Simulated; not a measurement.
# CaMn2P2: parallel and opposed starts, part 2 of 2

Wanted: the moments of CaMn2P2 and the energy of each order that was tried.

Plane-wave spin-polarised DFT; first run at PBEsol; each input names its own settings.

So far, largest site moment (μB): step 2 (start 1: ferro ++) 1.75; step 3 (start 2: antiferro +−) 2.16; step 4 (order 3, typed as antiferro q=(0,0,1/2) +−+−) 1.81; step 5 (run 4 (antiferro q=(0,1/2,0) +−+−)) 1.81.

### 6. Order 5, typed as antiferro q=(0,1/2,0) +−−+

Level of this step: PBEsol; plane-wave spin-polarised DFT, collinear, default PAW files, self-consistent single point.

The cell is doubled to 10 atoms to hold this order.

The input, input.yaml:

```yaml
crystal:
  lattice:
    - [3.7945547274, 0.0, 0.0]
    - [-3.7945547274, 6.57236158, 0.0]
    - [0.0, 0.0, 6.781744]
  atoms:
    - { symbol: Ca, position: [0.0, 0.0, 0.0] }
    - { symbol: Ca, position: [0.0, 0.5, 0.0] }
    - { symbol: Mn, position: [0.33333333, 0.333333335, 0.61665], spin: 3.5 }
    - { symbol: Mn, position: [0.33333333, 0.833333335, 0.61665], spin: -3.5 }
    - { symbol: Mn, position: [0.66666667, 0.166666665, 0.38335], spin: -3.5 }
    - { symbol: Mn, position: [0.66666667, 0.666666665, 0.38335], spin: 3.5 }
    - { symbol: P, position: [0.66666667, 0.166666665, 0.718005] }
    - { symbol: P, position: [0.66666667, 0.666666665, 0.718005] }
    - { symbol: P, position: [0.33333333, 0.333333335, 0.281995] }
    - { symbol: P, position: [0.33333333, 0.833333335, 0.281995] }
magnetization:
  spin_polarized: true
kpoints:
  mp_grid: { grid: [10, 5, 6] }
hamiltonian:
  xc: pbesol
scf:
  occupations: { method: fermi_dirac, width: 0.15 }
  lower_state_search: "off"
checkpoint:
  write: ground.run
  compress: false
  write_wavefunctions: false
  write_every: 100000
```

Run with:

```sh
$ dft run input.yaml --threads 8 --pin off --max-ram 15360MiB --backend cpu --events-out ev --progress --plain --runs-dir out
```

Numbers of over 12 decimals in the logs are rounded to 6 here.

The program printed:

```text
[...]
Crystal: 10 atoms, lattice volume = 169.131 Å³
Basis set: ecut = 420 eV, 3291 PW (Γ)
Bands: 70, of which v1, the nominal top of the filled ones, is band 50 counted from 1 (49 counted from 0)
Symmetry: 4 space group operations
[...]
k-points: 96 of 300
[...]
Starting moments: Σ|m| = 14 μB on 4 of 10 sites
[...]
Free energy (F): -22029.830272 eV
[...]
Internal energy: -22029.160891 eV  (E = F + TS)
E sigma→0 (E₀):  -22029.495582 eV
Entropy (-TS):   -0.669381 eV (-66.938 meV/atom)
Fermi energy:    10.952550 eV
[...]
[key lines of the parts left out:]
SCF converged after 14 iterations
Magnetization: 0.0000 μB (50.0000 up, 50.0000 down)
```

Elapsed: 15 s, on 8 threads of Arm Neoverse V1, shared host; peak memory 1.7 GiB; 1.9 min of CPU time.

The run ends antiferromagnetic, with moments up to 1.89 μB, 10.1 meV an atom above the first run in free energy.

### 7. Order 6, typed as antiferro q=(0,1/2,1/2) +−+−

The cell is doubled to 10 atoms to hold this order.

This run holds the same structure in another cell (c 6.782 → 7.771 Å, α 90.0 → 60.8°, β 90.0 → 104.1°).

input.yaml, the sections that differ from step 6:

```yaml
crystal:
  lattice:
    - [3.7945547274, 0.0, 0.0]
    - [-3.7945547274, 6.57236158, 0.0]
    - [-1.8972773637, 3.28618079, 6.781744]
  atoms:
    - { symbol: Ca, position: [0.0, 0.0, 0.0] }
    - { symbol: Ca, position: [0.0, 0.5, 0.0] }
    - { symbol: Mn, position: [0.33333333, 0.025008335, 0.61665], spin: 3.5 }
    - { symbol: Mn, position: [0.33333333, 0.525008335, 0.61665], spin: -3.5 }
    - { symbol: Mn, position: [0.66666667, 0.974991665, 0.38335], spin: 3.5 }
    - { symbol: Mn, position: [0.66666667, 0.474991665, 0.38335], spin: -3.5 }
    - { symbol: P, position: [0.66666667, 0.807664165, 0.718005] }
    - { symbol: P, position: [0.66666667, 0.307664165, 0.718005] }
    - { symbol: P, position: [0.33333333, 0.192335835, 0.281995] }
    - { symbol: P, position: [0.33333333, 0.692335835, 0.281995] }
kpoints:
  mp_grid: { grid: [10, 10, 10] }
# magnetization, hamiltonian, scf, checkpoint: as in step 6
```

The program printed:

```text
[...]
Crystal: 10 atoms, lattice volume = 169.131 Å³
Basis set: ecut = 420 eV, 3295 PW (Γ)
Bands: 70, of which v1, the nominal top of the filled ones, is band 50 counted from 1 (49 counted from 0)
Symmetry: 4 space group operations
[...]
k-points: 282 of 1000
[...]
Starting moments: Σ|m| = 14 μB on 4 of 10 sites
[...]
Free energy (F): -22029.837068 eV
[...]
Internal energy: -22029.220498 eV  (E = F + TS)
E sigma→0 (E₀):  -22029.528783 eV
Entropy (-TS):   -0.616570 eV (-61.657 meV/atom)
Fermi energy:    10.894046 eV
[...]
[key lines of the parts left out:]
SCF converged after 14 iterations
Magnetization: 0.0000 μB (50.0000 up, 50.0000 down)
```

It took 37 s on 8 threads; peak memory 3.5 GiB.

The run ends antiferromagnetic, with moments up to 1.84 μB, 9.40 meV an atom above the first run in free energy.

### 8. Ranking

Lowest of the starts tried; no proof of the ground state. Ranking, by row:

| typed order | final state | order kept | energy over the lowest (meV an atom) | energy (meV a magnetic atom) | largest moment (μB) | net moment (μB a cell) | atoms |
| --- | --- | --- | --- | --- | --- | --- | --- |
| antiferro q=(0,0,1/2) +-+- | antiferromagnetic | yes | 0 | 0 | 1.81 | 0 | 10 |
| antiferro +- | antiferromagnetic | yes | 4.659 | 11.65 | 2.164 | 0 | 5 |
| ferro ++ | ferromagnetic | yes | 5.081 | 12.7 | 1.755 | 3.663 | 5 |
| antiferro q=(0,1/2,1/2) +-+- | antiferromagnetic | yes | 14.48 | 36.21 | 1.844 | 0 | 10 |
| antiferro q=(0,1/2,0) +--+ | antiferromagnetic | yes | 15.16 | 37.91 | 1.89 | 0 | 10 |
| antiferro q=(0,1/2,0) +-+- | antiferromagnetic | yes | 16.73 | 41.84 | 1.807 | 0 | 10 |

### 9. Check by the couplings

Couplings from a run on the lowest state (constrained moments), for some of the shells:

```csv
pair,distance (Å),mean J (meV),range within the shell (meV)
Mn–Mn,2.70,0.802,0
Mn–Mn,3.79,2.28,0
Mn–Mn,4.66,2.94,0
Mn–Mn,5.64,-0.627,0
Mn–Mn,6.01,0.251,0
Mn–Mn,6.57,0.121,0
Mn–Mn,6.78,-0.647,0
Mn–Mn,6.80,-0.183,0
Mn–Mn,8.06,-0.427,0
Mn–Mn,9.44,-0.140,0.36
```

With E = −Σ J e·e over ordered pairs, summed pair by pair out to 9.68 Å, the orders cost (meV a magnetic atom):

| typed order | self-consistent | from the couplings |
| --- | --- | --- |
| antiferro q=(0,0,1/2) +-+- | 0.0 | 0.0 |
| antiferro +- | 11.6 | 28.9 |
| ferro ++ | 12.7 | 13.7 |
| antiferro q=(0,1/2,1/2) +-+- | 36.2 | 44.8 |
| antiferro q=(0,1/2,0) +--+ | 37.9 | 30.9 |
| antiferro q=(0,1/2,0) +-+- | 41.8 | 44.2 |

### 10. Outcome

| Property | Result |
| --- | --- |
| lowest state found | antiferromagnetic (typed antiferro q=(0,0,1/2) +−+−) |
| largest site moment in that state | 1.81 μB |
| net moment a cell in that state | 0 μB |
| next state | antiferromagnetic, 11.6 meV a magnetic atom higher |

What this shows: Of the runs that finished, the antiferromagnetic state from the start «antiferro q=(0,0,1/2) +−+−» lies lowest, with moments up to 1.81 μB, 12 meV a magnetic atom below the next, another antiferromagnetic state. The couplings rank the orders otherwise than the self-consistent runs; why was not tested. These are free energies at a smearing of 0.15 eV.

What this leaves open: The k meshes of the cells are not all equivalent, which blurs small differences. Only free energies at a smearing of 0.15 eV are compared; with states at the Fermi level the differences shift at zero width. Only the starts of this study were tried, which is no proof of the ground state: further patterns and wavevectors are not in the ranking. The cell is a computed entry of a database, at its computed volume; whether it is the phase that this substance takes at low temperature was not checked, so the results belong to this structure alone. The program's own search for lower states was off in the run that this rests on.

[Logs and program files are shortened in this print: banners, set-up blocks, solver, clock and traceback lines can be left out without a mark of their own.]

[Logs are printed without paths, hosts, clocks, repeated set-up lines and the standing remarks that a program may print on its own settings, such as how far it seeks lower states.]

[Hosts, paths, dates, database ids (printed as entryN), source tags and the programs' standing remarks are cut or masked in the printed files.]

[Where a cell is said to come from a database of computed structures, the database is the Materials Project.]
